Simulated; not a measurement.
# The complex V_S-Sb_Al in SrAl2S4 (Cccm) at charge +3, part 2 of 2

Wanted: the geometry of V_S-Sb_Al at charge +3 in SrAl2S4 (Cccm), and the states that it brings. We take a cell of 56 host atoms with 1 site emptied and Sb put on another atom's site.

Plane-wave PAW DFT, PBEsol; relaxation and single points of a defect supercell at fixed charge in a uniform background.

So far: Starting point; Relaxing the atoms, PBEsol.

## 3. Single point on the relaxed structure

Level of this step: plane-wave PAW DFT, PBEsol; single point of a charged defect supercell on the structure relaxed with PBEsol.

This run also reports how far each state near the gap is spread, and the spin density at the nuclei.

Input file qp3_M1.point/input.yaml:

```yaml
crystal:
  checkpoint: "../qp3_M1.relax.run"
  host: checkpoint
total_charge: 3
basis:
  ecutwfc: 420
  xc_grid: 2
hamiltonian:
  xc: pbesol
kpoints:
  mp_grid: { grid: [1, 1, 1], shift: [0.25, 0.25, 0.25] }
magnetization:
  spin_polarized: true
  initial_magnetization: 1
  spin_locking: { lock_magnetization: hard }
scf:
  occupations: { method: fixed }
  max_iter: 80
output:
  forces: true
  eigenvalues: true
  charged_corrections:
    epsilon: [5.15, 4.65, 4.64]
    static_epsilon: [9.32, 8.46, 7.92]
    defect_position: [0.40014, 0.519295, 0.855177]
  eigenstates: { localisation: true }
  populations: true
  efg: {}
checkpoint:
  read: "../qp3_M1.relax.run"
  write: "../qp3_M1.point.run"
  compress: false
  write_wavefunctions: false
  write_every: 100000
```

On the command line:

```
> dft run input.yaml --threads 4 --pin off --max-ram 6594MiB --backend cpu --events-out ev --progress --plain --runs-dir out
```

Numbers of over 12 decimals in the logs are rounded to 6 here.

What it wrote:

```text
[...]
crystal.checkpoint: the structure is that of <dir>, a `relax` run, at its step 12: its result, under pbesol at a charge of 3 e; 55 atoms read, 0 with a starting moment; crystal.structure_sha256 for this input is
Sr, Sb: output.efg is read without spin–orbit coupling, which moves field gradients at and beside such atoms by some per cent and up to a factor of two; PAW files take it under magnetization.noncollinear and magnetization.spin_orbit
[...]
Crystal: 55 atoms, lattice volume = 1277.713 Å³
Basis set: ecut = 420 eV, 24919 PW (Γ), exchange–correlation on 200×162×160 points (8 copies of the dense FFT grid, shifted against one another)
Bands: 217, of which v1, the nominal top of the filled ones, is band 162 counted from 1 (161 counted from 0)
Symmetry: 1 space group operations
[...]
k-points: 1
[...]
Starting moments: Σ|m| = 1 μB on 55 of 55 sites; this step starts from the density that it was given
[...]
SCF iter   1: F=—  HF=-69740.271398 eV  |F-HF|=—  |Δ(HF+E_count)|=         —  Δρ=1.74e-7 (↑1.27e-7 ↓1.74e-7)  dr2=2.12e-9  dr2_m=4.21e-11  M=1.000 μB ∫|m|=1.088 μB  β_m=0.30  ethr=2.08e-12  ⟨swp⟩=3.0  Hψ=1042  notcnv=0
[...]
SCF iter   2: F=-69740.271398 eV  HF=-69740.271398 eV  |F-HF|=2.05e-9  |Δ(HF+E_count)|=  9.75e-10  Δρ=1.17e-7 (↑9.85e-8 ↓1.17e-7)  dr2=1.02e-9  dr2_m=1.38e-11  M=1.000 μB ∫|m|=1.088 μB  ethr=1.00e-12  ⟨swp⟩=1.0  Hψ=442  notcnv=0
SCF 1 converged in 2 iterations: F = -69740.271398 eV  dr2 = 1.02e-9
[...]
SCF converged after 2 iterations
Magnetization: 1.0000 μB (162.0000 up, 161.0000 down)
Absolute magnetization: 1.0859 μB (∫|ρ↑−ρ↓|, with the PAW one-centre terms)
[...]
Per-site moments (μB) at R_I (Å): [(0.000764444, 1.247125), (0.000752184, 1.266151), (0.000830025, 1.236562), [... 52 left out ...]
Free energy (F): -69740.271398 eV
[...]
Internal energy: -69740.271398 eV  (E = F + TS)
E sigma→0 (E₀):  -69740.271398 eV
Fermi energy:    4.348635 (↑ 4.316457, ↓ 4.348635) eV
[...]
--- Forces (eV/Å), atoms counted from 1 ---
  atom   1  Sr    -0.00250240     0.00217059    -0.00082269
  atom   2  Sr     0.00370620     0.00509360     0.00301710
  [... 3 atoms left out ...]
  atom   6  Sr    -0.00085910     0.00295654     0.00854376
  [... 2 atoms left out ...]
  atom   9  Al    -0.00880886     0.00298722    -0.01219036
  [... 2 atoms left out ...]
  atom  12  Al    -0.00357062     0.00590073     0.01685204
  [... 1 atom left out ...]
  atom  14  Sb     0.01556766    -0.02396072     0.01438652
  [... 10 atoms left out ...]
  atom  25  S      0.00971096     0.00089638    -0.00165861
  atom  26  S     -0.02058533    -0.00420030    -0.00815769
  [... 3 atoms left out ...]
  atom  30  S     -0.00782919     0.00417208    -0.00800059
  [... 1 atom left out ...]
  atom  32  S     -0.00876637     0.00737363     0.00443775
  [... 15 atoms left out ...]
  atom  48  S     -0.01427952     0.00432461    -0.01477405
  atom  49  S      0.00366152     0.00989416     0.00014310
  [... 6 atoms left out ...]
  max |Σ_I F_I| component: 1.05e-5 eV/Å
--- PAW observables at the nuclei: V_zz in 10²¹ V/m², potentials from the cell's mean, atoms counted from 1 ---
  [... 10 lines on atoms farther from the defect left out ...]
  atom   6  Sr V_zz =    +4.691111   η = 0.6891   by run symmetry: allowed
            electrostatic potential = -5506.195255 V   contact ρ = 400380.646398 e/Å³   contact ρ_s (e/Å³): all electrons -0.022193, valence -0.021631
  [... 4 lines on atoms farther from the defect left out ...]
  atom   9  Al V_zz =    +1.457826   η = 0.9353   by run symmetry: allowed
[...]
atom  12  Al V_zz =    +4.025938   η = 0.6587   by run symmetry: allowed
[...]
atom  14  Sb V_zz =   -25.269160   η = 0.1913   by run symmetry: allowed
[...]
atom  25  S  V_zz =   +13.811777   η = 0.4463   by run symmetry: allowed
[...]
atom  26  S  V_zz =    -4.055146   η = 0.5249   by run symmetry: allowed
[...]
atom  30  S  V_zz =   +12.786030   η = 0.5776   by run symmetry: allowed
[...]
atom  32  S  V_zz =    -4.678298   η = 0.3180   by run symmetry: allowed
[...]
atom  48  S  V_zz =   +10.702194   η = 0.8383   by run symmetry: allowed
[...]
atom  49  S  V_zz =    -5.827079   η = 0.1969   by run symmetry: allowed
[...]
F Makov-Payne    = n/a  (the rows are of the electrons' constant alone; dft place-levels tells what screens the charge)
[...]
--- Band table (eV) ---
[...]
--- Löwdin populations: 55 sites ---
  site symbol       q [e]    m [muB]
     0     Sr      8.3091    -0.0002
     1     Sr      8.3197    -0.0003
  [... 3 atoms left out ...]
     5     Sr      8.3100    -0.0002
  [... 2 atoms left out ...]
     8     Al      2.4450    -0.0003
  [... 2 atoms left out ...]
    11     Al      2.4738    -0.0003
  [... 1 atom left out ...]
    13     Sb     14.2605     0.0004
  [... 10 atoms left out ...]
    24      S      6.4589     0.0025
    25      S      6.5417     0.0359
  [... 3 atoms left out ...]
    29      S      6.4802     0.0022
  [... 1 atom left out ...]
    31      S      6.5473     0.0309
  [... 15 atoms left out ...]
    47      S      6.4262     0.0021
    48      S      6.5319     0.0166
  [... 6 atoms left out ...]
  spilling = 0.011598 (of n_electrons = 323.000000)
```

The job ended after 27 s (4 threads of Arm Neoverse V2, shared host; peak memory 2.9 GiB; 1.7 min of CPU time).

From eigenstates.tsv, first k-point; energies on the run's zero. The participation number counts the atoms that a state is spread over, of 55; bands count from 0.

| spin | band | energy (eV) | occupation | participation | largest share on | share |
| --- | --- | --- | --- | --- | --- | --- |
| down | 155 | 4.037 | 1.00 | 26.9 | S28 | 0.09 |
| down | 156 | 4.070 | 1.00 | 29.0 | S31 | 0.09 |
| down | 157 | 4.170 | 1.00 | 20.3 | S45 | 0.10 |
| down | 158 | 4.250 | 1.00 | 27.8 | S45 | 0.09 |
| down | 159 | 4.290 | 1.00 | 15.8 | S47 | 0.14 |
| down | 160 | 4.349 | 1.00 | 27.1 | S51 | 0.06 |
| down | 161 | 4.388 | 0.00 | 25.8 | S51 | 0.06 |
| down | 162 | 7.248 | 0.00 | 6.2 | Sb14 | 0.35 |
| down | 163 | 7.464 | 0.00 | 6.0 | Sb14 | 0.34 |
| down | 164 | 7.694 | 0.00 | 6.4 | Sb14 | 0.35 |
| down | 165 | 8.291 | 0.00 | 17.8 | Al12 | 0.14 |
| up | 156 | 4.051 | 1.00 | 23.6 | S31 | 0.13 |
| up | 157 | 4.154 | 1.00 | 21.6 | S45 | 0.11 |
| up | 158 | 4.223 | 1.00 | 29.5 | S45 | 0.08 |
| up | 159 | 4.268 | 1.00 | 19.9 | S47 | 0.11 |
| up | 160 | 4.308 | 1.00 | 25.0 | S47 | 0.08 |
| up | 161 | 4.316 | 1.00 | 24.6 | S39 | 0.06 |
| up | 162 | 7.245 | 0.00 | 6.2 | Sb14 | 0.35 |
| up | 163 | 7.462 | 0.00 | 6.0 | Sb14 | 0.34 |
| up | 164 | 7.691 | 0.00 | 6.4 | Sb14 | 0.35 |
| up | 165 | 8.287 | 0.00 | 17.9 | Al12 | 0.14 |
| up | 166 | 8.449 | 0.00 | 37.0 | Al12 | 0.06 |

Under PBEsol at one point at (¼, ¼, ¼), the highest filled state is spin down, spread over 27 of 55 atoms, and the lowest empty one, 0.04 eV above it, is spin down, spread over 26 of 55 atoms.

Löwdin populations of the atoms near the centre, and their excess over far atoms of the same element, which can also hold differences between inequivalent host sites (the log counts sites from 0):

| atom | distance from the centre (Å) | electrons | excess |
| --- | --- | --- | --- |
| Sb14 | 0.66 | 14.260 | - |
| S48 | 2.70 | 6.426 | -0.099 |
| S30 | 2.79 | 6.480 | -0.045 |
| S25 | 3.00 | 6.459 | -0.066 |
| Al12 | 3.38 | 2.474 | 0.044 |
| Sr6 | 3.48 | 8.310 | 0.004 |
| S49 | 3.49 | 6.532 | 0.007 |
| S32 | 3.51 | 6.547 | 0.022 |

The largest moments in the atoms' spheres: S51 0.05, S41 0.04, S34 0.04, S47 0.04, S53 0.04, S37 0.04 μB.

Contact couplings A = (2/3) μ0 ge μB gN μN ρs / (2S h), for each element's most abundant magnetic isotope:

| atom | isotope | distance from the centre (Å) | contact spin density (e/Å³) | A (MHz) |
| --- | --- | --- | --- | --- |
| Sb14 | 121Sb | 0.66 | 0.104 | 16.6 |
| Al17 | 27Al | 6.66 | -0.0533 | -9.2 |
| Al23 | 27Al | 7.18 | -0.0478 | -8.2 |
| Al22 | 27Al | 7.05 | -0.0416 | -7.2 |
| Al11 | 27Al | 5.10 | -0.0380 | -6.6 |
| Al13 | 27Al | 5.61 | -0.0375 | -6.5 |
| Al20 | 27Al | 7.00 | -0.0355 | -6.1 |
| Al16 | 27Al | 5.67 | -0.0287 | -5.0 |
| Al10 | 27Al | 5.49 | -0.0277 | -4.8 |
| Al24 | 27Al | 6.12 | -0.0219 | -3.8 |

From the caveats of place-levels on the PBEsol run of this state at one point at (¼, ¼, ¼), each cut to its opening words:

- charge +3 (1 μB): how wide its charge is, is not read beside other atoms or cores, and a band state would take no correction
- charge +3 (1 μB): a band-filling correction moves a carrier to the host's band edge, which changes its energy by -0.698 eV
- charge +3 (1 μB): its displacements don't fall off away from the defect: farther atoms stand 0.052 Å off the host's places
- charge +3 (1 μB): flagged: stability check not made

## 4. Summary of results

```json
{
  "charge": "+3",
  "total moment": "1.00 μB, locked in the input",
  "energy gained in the first finished relaxation of this state as set up": "3.11 eV, from the randomly displaced start",
  "largest displacement from the ideal sites": "1.26 Å",
  "atoms nearest to the centre": "Sb 0.66, S 2.70, S 2.79, S 3.00, Al 3.38, Sr 3.48, S 3.49, S 3.51 Å",
  "highest filled state at the first k-point": "spin down, spread over 27 of 55 atoms",
  "lowest empty state at the first k-point": "0.04 eV above it, spin down, spread over 26 of 55 atoms",
  "largest moment in an atom's sphere": "0.05 μB on S51"
}
```

In words: At charge +3 the cell relaxes by 3.11 eV from its start (a figure that depends in part on that start) in its first finished relaxation; after the last one (PBEsol) atoms stand up to 1.26 Å from the ideal sites; at the first k-point the highest filled state is spread over 27 of 55 atoms and the lowest empty one lies 0.04 eV above it. place-levels (PBEsol) holds charge +3 at 1 μB, and puts (+3/+2) at 0.00 eV (with band filling) above the valence top, with a gap of 3.80 eV. The energy fell by 3.109 eV from the randomly displaced start; against the sites as typed, Al12 ends farthest off, by 1.26 Å, once the mean shift is taken out. Under PBEsol at one point at (¼, ¼, ¼), the place-levels run that reads this state adds a band-filling term of -0.70 eV, which it does where it finds carriers beyond a band edge of the host. Under PBEsol the spin or a carrier reads as spread out; as far as it is, those hyperfine couplings shrink as the cell grows and aren't those of a centre alone. Limits: one k-point off the zone centre stands for the whole zone; PBEsol makes the gap too small and tends to spread out bound carriers; spin–orbit coupling, which can matter with heavy atoms, is left out.

[Logs are printed without paths, hosts, clocks, repeated set-up lines and the standing remarks that a program may print on its own settings, such as how far it seeks lower states.]

[Hosts, paths, dates, database ids (printed as entryN), source tags and the programs' standing remarks are cut or masked in the printed files.]

[A defect's name tells the site on which it was built; relaxed atoms can leave that site.]

[For some hosts the program warned that the k-mesh of the response run may be too coarse for force constants and the static dielectric constant; such warnings are not shown here.]
